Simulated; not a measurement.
# V_C-Se_C (+1) in a 54-atom cell of CaC2 (C2/m), part 3 of 3

One charge state (+1) of a complex in CaC2 (C2/m), run in a cell of 54 host atoms with 1 site emptied and Se put on another atom's site.

Plane-wave PAW DFT, LDA; relaxation and single points of a defect supercell at fixed charge in a uniform background.

So far. Step 3 (Levels and charges at this geometry): Under LDA at the first k-point of a 2×2×2 shifted mesh, the highest filled state is spin down, spread over 12 of 53 atoms, and the lowest empty one, 0.12 eV above it, is spin down, spread over 4 of 53 atoms.

## (5) One more run at this charge

Level of this step: plane-wave PAW DFT, LDA; relaxation of a defect supercell at fixed charge, one choice changed.

The first relaxation is repeated from another random start, with a change in its input.

The input, qp1_M1.try1/input.yaml:

```yaml
crystal:
  lattice:
    - [10.43868121, -5.57767521, -0.00361514]
    - [10.43868121, 5.57767521, -0.00361514]
    - [-2.10656509, 0.0, 6.95953574]
  atoms:
    - { symbol: Ca, position: [0.26719191, 0.26719191, 0.75337493] }
    - { symbol: Ca, position: [0.06614142, 0.06614142, 0.24662507] }
[... 4 atom lines left out ...]
    - { symbol: Ca, position: [0.26719191, 0.60052524, 0.75337493] }
[... 4 atom lines left out ...]
    - { symbol: Ca, position: [0.26719191, 0.93385858, 0.75337493] }
    - { symbol: Ca, position: [0.06614142, 0.73280809, 0.24662507] }
    - { symbol: C, position: [0.02694045, 0.69360712, 0.56588881] }
    - { symbol: C, position: [0.30639288, 0.97305955, 0.43411119] }
[... 1 atom line left out ...]
    - { symbol: C, position: [0.18311546, 0.84978213, 0.94057431] }
[... 6 atom lines left out ...]
    - { symbol: Ca, position: [0.60052524, 0.60052524, 0.75337493] }
    - { symbol: Ca, position: [0.39947476, 0.39947476, 0.24662507] }
    - { symbol: C, position: [0.36027378, 0.36027378, 0.56588881] }
    - { symbol: C, position: [0.63972622, 0.63972622, 0.43411119] }
[... 3 atom lines left out ...]
    - { symbol: Ca, position: [0.39947476, 0.73280809, 0.24662507] }
    - { symbol: Se, position: [0.36027378, 0.69360712, 0.56588881] }
[... 20 atom lines left out ...]
    - { symbol: C, position: [0.84978213, 0.84978213, 0.94057431] }
  host:
    repeats: [3, 3, 1]
    atoms:
      - { symbol: Ca, position: [0.80157573, 0.80157573, 0.75337493] }
      - { symbol: Ca, position: [0.19842427, 0.19842427, 0.24662507] }
      - { symbol: C, position: [0.08082135, 0.08082135, 0.56588881] }
      - { symbol: C, position: [0.91917865, 0.91917865, 0.43411119] }
      - { symbol: C, position: [0.45065361, 0.45065361, 0.05942569] }
      - { symbol: C, position: [0.54934639, 0.54934639, 0.94057431] }
total_charge: 1
basis:
  ecutwfc: 420
  xc_grid: 2
hamiltonian:
  xc: lda
kpoints:
  mp_grid: { grid: [1, 1, 1] }
magnetization:
  spin_polarized: true
  initial_magnetization: 1
  spin_locking: { lock_magnetization: hard }
scf:
  occupations: { method: fixed }
  max_iter: 100
output:
  forces: true
  charged_corrections:
    epsilon: [[4.48, 0.0, -0.06], [0.0, 3.83, 0.0], [-0.06, 0.0, 4.37]]
    static_epsilon: [[8.66, 0.0, 0.68], [0.0, 8.77, 0.0], [0.68, 0.0, 9.36]]
    defect_position: [0.333333, 0.666667, 0.5]
relax:
  f_tol: 0.02
  max_steps: 40
  random_displacement: { amplitude: 0.15, seed: 2677 }
```

On the command line:

```console
> dft run input.yaml --threads 4 --pin off --max-ram 6594MiB --backend cpu --events-out ev --progress --plain --runs-dir out
```

Numbers of over 12 decimals in the logs are rounded to 6 here.

Log:

```text
[... repeated set-up lines and file paths are left out, and long positions are rounded to six places ...]
The last accepted step is kept in <dir> (removed where the run ends without a failure and the disk answers)
Engine: dft, x86_64-unknown-linux-gnu
Pseudopotentials: kind: paw
Pseudopotential: Ca, paw, valence charge 10, recommended cutoff 420 eV (normal), Ca.paw
Pseudopotential: C, paw, valence charge 4, recommended cutoff 420 eV (normal), C.paw
Pseudopotential: Se, paw, valence charge 16, recommended cutoff 420 eV (normal), Se.paw
Functional definition: SPW92
  exchange = slater_x
  correlation = pw_c
Crystal: 53 atoms, lattice volume = 810.333 Å³
Basis set: ecut = 420 eV, 15815 PW (Γ), exchange–correlation on 160×160×100 points (8 copies of the dense FFT grid, shifted against one another)
Bands: 219, of which v1, the nominal top of the filled ones, is band 166 counted from 1 (165 counted from 0)
Symmetry: 1 space group operations
k-points: 1
Non-local potential: Ca, projectors of the file, l = 0: 3, l = 1: 2, l = 2: 2
Non-local potential: C, projectors of the file, l = 0: 2, l = 1: 2, l = 2: 1
Non-local potential: Se, projectors of the file, l = 0: 2, l = 1: 2, l = 2: 3, l = 3: 1
PAW form: soft (Blöchl's): semilocal exchange-correlation on the pseudo side does not see the compensation charge
PAW frozen core: Ca, regenerated for the run's functional, and the local potential with it (the file was generated under x = pbe(κ = 0.804, μ = 0.219515), c = pbe(β = 0.066725))
PAW frozen core: C, regenerated for the run's functional, and the local potential with it (the file was generated under x = pbe(κ = 0.804, μ = 0.219515), c = pbe(β = 0.066725))
[...]
SCF iter  93: F=—  HF=-45533.441233 eV  |F-HF|=—  |Δ(HF+E_count)|=   2.39e-4  Δρ=1.93e-3 (↑4.68e-6 ↓1.93e-3)  dr2=8.75e-2  dr2_m=6.93e-3  M=1.000 μB ∫|m|=1.070 μB  β_m=0.00  ethr=1.37e-5  ⟨swp⟩=1.0  Hψ=342  notcnv=0  defer=96
SCF iter  94: F=—  HF=-45533.441257 eV  |F-HF|=—  |Δ(HF+E_count)|=   2.39e-5  Δρ=3.01e-3 (↑4.68e-6 ↓3.01e-3)  dr2=2.27e-1  dr2_m=1.68e-2  M=1.000 μB ∫|m|=1.073 μB  β_m=0.00  ethr=1.37e-5  ⟨swp⟩=1.0  Hψ=342  notcnv=0  defer=96  recentre
SCF iter  95: F=—  HF=-45533.441232 eV  |F-HF|=—  |Δ(HF+E_count)|=   2.55e-5  Δρ=3.32e-3 (↑5.05e-6 ↓3.32e-3)  dr2=2.63e-1  dr2_m=2.05e-2  M=1.000 μB ∫|m|=1.074 μB  β_m=0.00  ethr=1.37e-5  ⟨swp⟩=1.0  Hψ=342  notcnv=0  defer=96
SCF iter  96: F=—  HF=-45533.441189 eV  |F-HF|=—  |Δ(HF+E_count)|=   4.32e-5  Δρ=1.80e-3 (↑5.18e-6 ↓1.80e-3)  dr2=7.44e-2  dr2_m=6.04e-3  M=1.000 μB ∫|m|=1.071 μB  β_m=0.01  ethr=1.37e-5  ⟨swp⟩=1.0  Hψ=342  notcnv=0  defer=96
SCF iter  97: F=—  HF=-45533.441190 eV  |F-HF|=—  |Δ(HF+E_count)|=   1.93e-6  Δρ=2.19e-3 (↑5.10e-6 ↓2.19e-3)  dr2=1.18e-1  dr2_m=8.88e-3  M=1.000 μB ∫|m|=1.069 μB  β_m=0.00  ethr=1.37e-5  ⟨swp⟩=1.0  Hψ=342  notcnv=0  defer=96
SCF iter  98: F=—  HF=-45533.442533 eV  |F-HF|=—  |Δ(HF+E_count)|=   1.34e-3  Δρ=1.96e-3 (↑4.69e-6 ↓1.96e-3)  dr2=9.08e-2  dr2_m=7.15e-3  M=1.000 μB ∫|m|=1.070 μB  β_m=0.00  ethr=1.37e-5  ⟨swp⟩=1.0  Hψ=788  notcnv=0
SCF iter  99: F=—  HF=-45533.442611 eV  |F-HF|=—  |Δ(HF+E_count)|=   7.80e-5  Δρ=1.75e-3 (↑4.28e-6 ↓1.75e-3)  dr2=6.94e-2  dr2_m=5.69e-3  M=1.000 μB ∫|m|=1.071 μB  β_m=0.00  ethr=1.37e-5  ⟨swp⟩=1.0  Hψ=788  notcnv=0
SCF iter 100: F=—  HF=-45533.442530 eV  |F-HF|=—  |Δ(HF+E_count)|=   8.02e-5  Δρ=1.43e-3 (↑6.14e-6 ↓1.43e-3)  dr2=4.73e-2  dr2_m=3.78e-3  M=1.000 μB ∫|m|=1.075 μB  β_m=0.00  ethr=1.37e-5  ⟨swp⟩=1.0  Hψ=788  notcnv=0
Error: did not converge after 100 iterations: dr2 = 4.73e-2 (threshold 1.00e-5), under the density mixer `msr1`, which `scf.mixing.algorithm: auto` chose by the deck's other keys (a typed `msr1` with `scf.mixing.negative_modes: turned` turns such directions [...]
```

It took 25 s on 4 threads of Intel Xeon 6975P-C (Granite Rapids), shared host; peak memory 1.2 GiB.

Residual by cycle:

cycle, log10 residual and a bar from the least value:
```
        1        2.0 ##############################
       10       -0.4 #########
       19       -0.5 ########
       28       -1.2 #
       37       -0.6 ######
       46       -0.4 ########
       55       -1.3 
       64       -0.5 ########
       73       -0.4 ########
       82       -0.5 ########
       91       -1.3 
      100       -1.3
```

The run stopped without converging, so none of its numbers is a property of the system.

After 100 cycles the residual stands at 0.047, against 0.35 at cycle 51 and a least value of 0.045. The cap of 100 cycles in the input ended the loop.

The program's message: “Error: did not converge after 100 iterations: dr2 = 4.73e-2 (threshold 1.00e-5), under the density mixer `msr1`, which `scf.mixing.algorithm: auto` chose by the deck's other keys (a typed `msr1` with …”

What was changed: another random start.

From the caveats of place-levels on the LDA run of this state at a 2×2×2 shifted mesh, each cut to its opening words:

- charge +1 (1 μB): how wide its charge is, is not read beside other atoms or cores, and a band state would take no correction
- charge +1 (1 μB): a band-filling correction moves a carrier to the host's band edge, which changes its energy by -0.034 eV
- charge +1 (1 μB): it set out from the moments of a save, which an earlier run chose

## (6) Summary of results

| Item | Value |
| --- | --- |
| charge | +1 |
| total moment | 1.00 μB, locked in the input |
| energy gained in the first finished relaxation of this state as set up | 6.15 eV, from the randomly displaced start |
| largest displacement from the ideal sites | 0.61 Å |
| atoms nearest to the centre | Se 0.03, Ca 2.79, Ca 2.79, Ca 3.04, Ca 3.06, Ca 3.07, Ca 3.09 Å |
| highest filled state at the first k-point | spin down, spread over 12 of 53 atoms |
| lowest empty state at the first k-point | 0.12 eV above it, spin down, spread over 4 of 53 atoms |

**Reading.** At charge +1 the cell relaxes by 6.15 eV from its start (a figure that depends in part on that start) in its first finished relaxation; after the last one (LDA) atoms stand up to 0.61 Å from the ideal sites; at the first k-point the highest filled state is spread over 12 of 53 atoms and the lowest empty one lies 0.12 eV above it. place-levels (LDA) holds charge +1 at 1 μB, and puts (+1/0) at 0.00 eV (with band filling) above the valence top, with a gap of 1.93 eV. The energy fell by 6.149 eV from the randomly displaced start; against the sites as typed, Se32 ends farthest off, by 0.61 Å, once the mean shift is taken out. Under LDA at a 2×2×2 shifted mesh, the place-levels run that reads this state adds a band-filling term of -0.03 eV, which it does where it finds carriers beyond a band edge of the host. What this leaves open: the images are only 7.3 Å apart; LDA makes the gap too small and tends to spread out bound carriers; force components of up to 0.11 eV/Å remain in a run at the final settings.

[Logs are printed without paths, hosts, clocks, repeated set-up lines and the standing remarks that a program may print on its own settings, such as how far it seeks lower states.]

[Hosts, paths, dates, database ids (printed as entryN), source tags and the programs' standing remarks are cut or masked in the printed files.]

[A defect's name tells the site on which it was built; relaxed atoms can leave that site.]

[For some hosts the program warned that the k-mesh of the response run may be too coarse for force constants and the static dielectric constant; such warnings are not shown here.]
